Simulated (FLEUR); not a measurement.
# Gd2SeO2: which magnetic order is lowest

Does Gd2SeO2 prefer parallel or opposed moments?

Calculated with FLEUR MaX-R8.1; PBE with U = 6.7 eV, J = 0.7 eV on Gd f; all-electron FLAPW, Dirac cores, scalar-relativistic bands.

This is a report of a sequence of runs, with most program output left out.

## Step 1: The starting structure

The structure is trigonal, space group P-3m1 (No. 164). The conventional cell has a = 3.873 Å, b = 3.873 Å, c = 6.854 Å, α = 90.00°, β = 90.00°, γ = 120.00°. Gd has 4 O at 2.26 to 2.32 Å and 3 Se at 2.99 Å nearest. Se has 6 Gd at 2.99 Å nearest. O has 4 Gd at 2.26 to 2.32 Å nearest. Farther neighbours and most contacts between anions are not listed.

Coordinates:

```xyz
5
Lattice="3.8730 0.0000 0.0000 -1.9365 3.3541 0.0000 0.0000 0.0000 6.8540" Properties=species:S:1:pos:R:3 pbc="T T T"
Gd    0.0000    2.2361    1.9877
Gd    1.9365    1.1180    4.8663
Se    0.0000    0.0000    0.0000
O     0.0000    2.2361    4.2495
O     1.9365    1.1180    2.6045
```

## Step 2: Run 1 (ferro ++)

The parallel start is the test of whether parallel moments hold. A Hubbard U acts on the open shell, since semilocal functionals spread its electrons too much.

The file n_mmp_mat seeds the f occupations with whole cubic orbitals by Hund's first rule, so that the U acts from the first pass. inpgen writes inp.xml from crystal.txt; cutoffs, mixing, functional, smearing and local orbitals are then set in the file. The k list default-1 (kpts.xml, not shown) is a Γ-centred 6×6×6 mesh; where the ranks do not divide the number of points, some are split in two of half the weight.

Contents of inp.xml:

```
<?xml version="1.0" encoding="UTF-8" standalone="no"?>
<fleurInput fleurInputVersion="0.39">
   <comment>
      Gd2SeO2
   </comment>
   <calculationSetup>
      <cutoffs Kmax="4.0" Gmax="12.0" GmaxXC="12.0" numbands="0"/>
      <scfLoop itmax="130" minDistance="0.0001" maxIterBroyd="15" imix="Anderson" alpha="0.05" precondParam="0.0" spinf="2.0" sdNocoIR="T"/>
      <coreElectrons ctail="T" frcor="F" kcrel="0" coretail_lmax="0"/>
      <xcFunctional name="pbe" relativisticCorrections="F"/>
      <magnetism jspins="2"/>
      <soc l_soc="F" theta="0.0" phi="0.0" spav="F"/>
      <expertModes spex="0" secvar="F"/>
      <geometryOptimization l_f="F" forcealpha="1.0" forcemix="BFGS" epsdisp="0.00001" epsforce="0.00001"/>
      <ldaU l_linMix="F" mixParam="0.05" spinf="1.0"/>
   </calculationSetup>
   <cell>
      <bzIntegration valenceElectrons="64.0" mode="hist" fermiSmearingEnergy="0.00110248">
         <kPointListSelection listName="default-1"/>
         <xi:include xmlns:xi="http://www.w3.org/2001/XInclude" href="kpts.xml"> </xi:include>
      </bzIntegration>
      <xi:include xmlns:xi="http://www.w3.org/2001/XInclude" href="sym.xml"> </xi:include>
      <bulkLattice scale="1.0">
         <bravaisMatrix>
            <row-1>    7.3189092806135942    -0.0000000000188973     0.0000000000000000</row-1>
            <row-2>   -3.6594546403067971     6.3383613650155484     0.0000000000000000</row-2>
            <row-3>    0.0000000000000000     0.0000000000000000    12.9521828580083991</row-3>
         </bravaisMatrix>
      </bulkLattice>
   </cell>
   <atomSpecies>
      <species name="Gadolinium7.000" element="Gd" atomicNumber="64">
         <mtSphere radius="2.66" gridPoints="879" logIncrement="0.015"/>
         <atomicCutoffs lmax="10" lnonsphr="8"/>
         <electronConfig flipSpins="F">
            <coreConfig>(1s1/2) (2s1/2) (2p1/2) (2p3/2) (3s1/2) (3p1/2) (3p3/2) (4s1/2) (3d3/2) (3d5/2) (4p1/2) (4p3/2) (4d3/2) (4d5/2)</coreConfig>
            <valenceConfig>(5s1/2) (5p1/2) (5p3/2) (6s1/2) (4f5/2) (4f7/2) (5d3/2) (5d5/2)</valenceConfig>
            <stateOccupation state="(4f5/2)" spinUp="2.5" spinDown="0.5"/>
            <stateOccupation state="(4f7/2)" spinUp="4.0" spinDown="0.0"/>
            <stateOccupation state="(5d3/2)" spinUp="0.4" spinDown="0.0"/>
            <stateOccupation state="(5d5/2)" spinUp="0.6" spinDown="0.0"/>
         </electronConfig>
         <energyParameters s="6" p="6" d="5" f="4"/>
         <ldaU l="3" U="6.7" J="0.7" l_amf="F"/>
         <lo type="SCLO" l="0" n="5" eDeriv="0"/>
         <lo type="SCLO" l="1" n="5" eDeriv="0"/>
      </species>
      <species name="Selenium (Se)" element="Se" atomicNumber="34">
         <mtSphere radius="2.8" gridPoints="925" logIncrement="0.014"/>
         <atomicCutoffs lmax="10" lnonsphr="8"/>
         <electronConfig flipSpins="F">
            <coreConfig>(1s1/2) (2s1/2) (2p1/2) (2p3/2) (3s1/2) (3p1/2) (3p3/2)</coreConfig>
            <valenceConfig>(4s1/2) (3d3/2) (3d5/2) (4p1/2) (4p3/2)</valenceConfig>
            <stateOccupation state="(4p1/2)" spinUp="0.666667" spinDown="0.666667"/>
            <stateOccupation state="(4p3/2)" spinUp="1.333333" spinDown="1.333333"/>
         </electronConfig>
         <energyParameters s="4" p="4" d="3" f="4"/>
      </species>
      <species name="Oxygen (O)" element="O" atomicNumber="8">
         <mtSphere radius="1.5" gridPoints="497" logIncrement="0.021"/>
         <atomicCutoffs lmax="6" lnonsphr="4"/>
         <electronConfig flipSpins="F">
            <coreConfig>(1s1/2)</coreConfig>
            <valenceConfig>(2s1/2) (2p1/2) (2p3/2)</valenceConfig>
            <stateOccupation state="(2p1/2)" spinUp="0.666667" spinDown="0.666667"/>
            <stateOccupation state="(2p3/2)" spinUp="1.333333" spinDown="1.333333"/>
         </electronConfig>
         <energyParameters s="2" p="2" d="3" f="4"/>
      </species>
   </atomSpecies>
   <atomGroups>
      <atomGroup species="Gadolinium7.000">
         <relPos label="                   1">1.000/3.000 -1.000/3.000 .2900000000</relPos>
         <relPos label="                   2">-1.000/3.000 1.000/3.000 -.2900000000</relPos>
         <force calculate="T" relaxXYZ="TTT"/>
      </atomGroup>
      <atomGroup species="Selenium (Se)">
         <relPos label="                   3">.0000000000 .0000000000 .0000000000</relPos>
         <force calculate="T" relaxXYZ="TTT"/>
      </atomGroup>
      <atomGroup species="Oxygen (O)">
         <relPos label="                   4">1.000/3.000 -1.000/3.000 -.3800000000</relPos>
         <relPos label="                   5">-1.000/3.000 1.000/3.000 .3800000000</relPos>
         <force calculate="T" relaxXYZ="TTT"/>
      </atomGroup>
   </atomGroups>
   <output dos="F" band="F" slice="F">
      <bandDOS minEnergy="-.5*Htr" maxEnergy="0.5*Htr" sigma="0.015" storeEVData="T"/>
      <plotting iplot="0" polar="F">
         <plot TwoD="T" vec1="  1.0  0.0  0.0" vec2="  0.0  1.0  0.0" vec3="  0.0  0.0  1.0" zero="  0.0  0.0  0.0" file="plot"/>
      </plotting>
      <moessbauerParams electricFieldGradient="F" isomerShift="F" coreHyperfine="F" valenceHyperfine="F"/>
   </output>
</fleurInput>
```

Contents of crystal.txt:

```
Gd2SeO2
&input film=F cartesian=F /
3.87300000002  -0.00000000001  0.00000000000
-1.93650000001  3.35411638888  0.00000000000
0.00000000000  0.00000000000  6.85400000000
1.8897261246
1.0 1.0 1.0

5
64 0.33333333333  0.66666666667  0.29000000000 : 7.000
64 0.66666666667  0.33333333333  0.71000000000 : 7.000
34 0.00000000000  0.00000000000  0.00000000000
8 0.33333333333  0.66666666667  0.62000000000
8 0.66666666667  0.33333333333  0.38000000000

&kpt div1=6 div2=6 div3=6 gamma=T /
```

The run is started by

```bash
$ OMP_NUM_THREADS=1 inpgen -f crystal.txt > inpgen.log  # inp.xml is then edited as shown
$ OMP_NUM_THREADS=1 mpirun -n 4 fleur_MPI > fleur.log
```

Wall time 41 s (4 MPI ranks of AMD EPYC 9R45, shared host); peak memory 0.41 GiB.

Spin moment in the muffin-tin sphere by atom:

```csv
atom,spin moment in the muffin-tin sphere (μB)
Gd1,7.00
Gd2,7.00
Se3,-0.03
O4,-0.03
O5,-0.03
```

Read from the output:

```yaml
free_energy: -684154.9092 eV
program_s_band_gap_on_this_mesh_in_a_metal_only_a_level_spacing: 2.295 eV
magnetization: 14 μB
final_state: ferromagnetic
```

After 22 cycles the largest moment stands at 7.00 μB.

## Step 3: Run 2 (antiferro +-)

An opposed order shows whether neighbours prefer unlike signs.

inp.xml: that of step 2 with these lines changed.

```diff
@@ -47,2 +47,18 @@
       </species>
+      <species name="Gadolinium-7.000" element="Gd" atomicNumber="64">
+         <mtSphere radius="2.66" gridPoints="879" logIncrement="0.015"/>
+         <atomicCutoffs lmax="10" lnonsphr="8"/>
+         <electronConfig flipSpins="F">
+            <coreConfig>(1s1/2) (2s1/2) (2p1/2) (2p3/2) (3s1/2) (3p1/2) (3p3/2) (4s1/2) (3d3/2) (3d5/2) (4p1/2) (4p3/2) (4d3/2) (4d5/2)</coreConfig>
+            <valenceConfig>(5s1/2) (5p1/2) (5p3/2) (6s1/2) (4f5/2) (4f7/2) (5d3/2) (5d5/2)</valenceConfig>
+            <stateOccupation state="(4f5/2)" spinUp="0.5" spinDown="2.5"/>
+            <stateOccupation state="(4f7/2)" spinUp="0.0" spinDown="4.0"/>
+            <stateOccupation state="(5d3/2)" spinUp="0.0" spinDown="0.4"/>
+            <stateOccupation state="(5d5/2)" spinUp="0.0" spinDown="0.6"/>
+         </electronConfig>
+         <energyParameters s="6" p="6" d="5" f="4"/>
+         <ldaU l="3" U="6.7" J="0.7" l_amf="F"/>
+         <lo type="SCLO" l="0" n="5" eDeriv="0"/>
+         <lo type="SCLO" l="1" n="5" eDeriv="0"/>
+      </species>
       <species name="Selenium (Se)" element="Se" atomicNumber="34">
@@ -73,2 +89,5 @@
          <relPos label="                   1">1.000/3.000 -1.000/3.000 .2900000000</relPos>
+         <force calculate="T" relaxXYZ="TTT"/>
+      </atomGroup>
+      <atomGroup species="Gadolinium-7.000">
          <relPos label="                   2">-1.000/3.000 1.000/3.000 -.2900000000</relPos>
@@ -82,2 +101,5 @@
          <relPos label="                   4">1.000/3.000 -1.000/3.000 -.3800000000</relPos>
+         <force calculate="T" relaxXYZ="TTT"/>
+      </atomGroup>
+      <atomGroup species="Oxygen (O)">
          <relPos label="                   5">-1.000/3.000 1.000/3.000 .3800000000</relPos>
```

crystal.txt: that of step 2 with these lines changed.

```diff
@@ -10,3 +10,3 @@
 64 0.33333333333  0.66666666667  0.29000000000 : 7.000
-64 0.66666666667  0.33333333333  0.71000000000 : 7.000
+64 0.66666666667  0.33333333333  0.71000000000 : -7.000
 34 0.00000000000  0.00000000000  0.00000000000
```

Elapsed: 77 s, on 4 MPI ranks; peak memory 0.54 GiB; 5.1 min of CPU time.

Spin moment in the muffin-tin sphere by atom:

```csv
atom,spin moment in the muffin-tin sphere (μB)
Gd1,7.01
Gd2,-7.01
Se3,0.00
O4,0.02
O5,-0.02
```

This step gave:

```yaml
free_energy: -684154.9141 eV
program_s_band_gap_on_this_mesh_in_a_metal_only_a_level_spacing: 2.544 eV
magnetization: 0 μB
final_state: antiferromagnetic
```

It lies 2.45 meV a seeded atom under the first start, and its largest moment is 7.01 μB against 7.00 μB.

## Step 4: Ranking

Free energies are divided by the number of seeded atoms.

Orders:

```csv
start,final state,typed order kept,energy over the lowest (meV a seeded atom),largest sphere moment (μB),net moment (μB a primitive cell),mesh matched,CPU time (s)
ferro ++,ferromagnetic,yes,2.446,7.004,14,yes,164
antiferro +-,antiferromagnetic,yes,0,7.011,0,yes,305.4
```

## Step 5: Spin–orbit coupling, moments along [001]

Spin–orbit coupling ties the spins to the lattice and lets orbital moments form.

A new self-consistent run of the start antiferro +-, with the moments along z. Here n_mmp_mat seeds f states of whole m by Hund's three rules.

inp.xml: that of step 2 with these lines changed.

```diff
@@ -6,3 +6,3 @@
    <calculationSetup>
-      <cutoffs Kmax="4.0" Gmax="12.0" GmaxXC="12.0" numbands="0"/>
+      <cutoffs Kmax="4.0" Gmax="12.0" GmaxXC="12.0" numbands="164"/>
       <scfLoop itmax="130" minDistance="0.0001" maxIterBroyd="15" imix="Anderson" alpha="0.05" precondParam="0.0" spinf="2.0" sdNocoIR="T"/>
@@ -11,3 +11,3 @@
       <magnetism jspins="2"/>
-      <soc l_soc="F" theta="0.0" phi="0.0" spav="F"/>
+      <soc l_soc="T" theta="0.0" phi="0.0" spav="F"/>
       <expertModes spex="0" secvar="F"/>
@@ -47,2 +47,18 @@
       </species>
+      <species name="Gadolinium-7.000" element="Gd" atomicNumber="64">
+         <mtSphere radius="2.66" gridPoints="879" logIncrement="0.015"/>
+         <atomicCutoffs lmax="10" lnonsphr="8"/>
+         <electronConfig flipSpins="F">
+            <coreConfig>(1s1/2) (2s1/2) (2p1/2) (2p3/2) (3s1/2) (3p1/2) (3p3/2) (4s1/2) (3d3/2) (3d5/2) (4p1/2) (4p3/2) (4d3/2) (4d5/2)</coreConfig>
+            <valenceConfig>(5s1/2) (5p1/2) (5p3/2) (6s1/2) (4f5/2) (4f7/2) (5d3/2) (5d5/2)</valenceConfig>
+            <stateOccupation state="(4f5/2)" spinUp="0.5" spinDown="2.5"/>
+            <stateOccupation state="(4f7/2)" spinUp="0.0" spinDown="4.0"/>
+            <stateOccupation state="(5d3/2)" spinUp="0.0" spinDown="0.4"/>
+            <stateOccupation state="(5d5/2)" spinUp="0.0" spinDown="0.6"/>
+         </electronConfig>
+         <energyParameters s="6" p="6" d="5" f="4"/>
+         <ldaU l="3" U="6.7" J="0.7" l_amf="F"/>
+         <lo type="SCLO" l="0" n="5" eDeriv="0"/>
+         <lo type="SCLO" l="1" n="5" eDeriv="0"/>
+      </species>
       <species name="Selenium (Se)" element="Se" atomicNumber="34">
@@ -73,2 +89,5 @@
          <relPos label="                   1">1.000/3.000 -1.000/3.000 .2900000000</relPos>
+         <force calculate="T" relaxXYZ="TTT"/>
+      </atomGroup>
+      <atomGroup species="Gadolinium-7.000">
          <relPos label="                   2">-1.000/3.000 1.000/3.000 -.2900000000</relPos>
@@ -82,2 +101,5 @@
          <relPos label="                   4">1.000/3.000 -1.000/3.000 -.3800000000</relPos>
+         <force calculate="T" relaxXYZ="TTT"/>
+      </atomGroup>
+      <atomGroup species="Oxygen (O)">
          <relPos label="                   5">-1.000/3.000 1.000/3.000 .3800000000</relPos>
```

crystal.txt: that of step 2 with these lines changed.

```diff
@@ -10,3 +10,3 @@
 64 0.33333333333  0.66666666667  0.29000000000 : 7.000
-64 0.66666666667  0.33333333333  0.71000000000 : 7.000
+64 0.66666666667  0.33333333333  0.71000000000 : -7.000
 34 0.00000000000  0.00000000000  0.00000000000
@@ -15,2 +15,3 @@
 
+&soc 0.0000000 0.0000000 /
 &kpt div1=6 div2=6 div3=6 gamma=T /
```

The job ended after 5.7 min (4 MPI ranks; peak memory 1.2 GiB).

Spin moment in the muffin-tin sphere by atom:

```csv
atom,spin moment in the muffin-tin sphere (μB)
Gd1,7.00
Gd2,-7.00
Se3,0.00
O4,0.02
O5,-0.02
```

Read from the output:

```
free energy                                                       : -684155.6708 eV
program's band gap on this mesh (in a metal only a level spacing) : 2.371 eV
magnetization                                                     : 0 μB
final state                                                       : antiferromagnetic
orbital moment along the spin                                     : 0 μB
```

Orbital moment in the sphere, along the spin axis by atom:

```csv
atom,"orbital moment in the sphere, along the spin axis (μB)"
Gd1,0.0032
Gd2,-0.0032
Se3,0.0000
O4,0.0001
O5,-0.0001
```

## Step 6: Outcome

| Item | Value |
| --- | --- |
| lowest state found | antiferromagnetic (typed antiferro +-) |
| largest site spin moment | 7.01 μB |
| next finished state | ferromagnetic, 2.45 meV a seeded atom higher |
| orbital moment on the atom of largest spin, along its spin (spin–orbit run) | 0.00316 μB |
| spin plus orbital moment | Gd 7.00 μB |

What this shows: The lowest state found is antiferromagnetic, reached from the start antiferro +-, with moments up to 7.01 μB. The two lowest states lie so close that the mesh, the functional or spin–orbit coupling could swap them. The shell is near half filling, where Hund's rules give no orbital moment. This is the lowest of 2 finished starts, no proof of the ground state. The f shell is half filled, so the spin-only picture is fair.

[Logs and program files are shortened in this print: banners, set-up blocks, solver, clock and traceback lines can be left out without a mark of their own.]

[Logs are printed without paths, hosts, clocks, repeated set-up lines and the standing remarks that a program may print on its own settings, such as how far it seeks lower states.]

[Hosts, paths, dates, database ids (printed as entryN), source tags and the programs' standing remarks are cut or masked in the printed files.]

[Where a cell is said to come from a database of computed structures, the database is the Materials Project.]
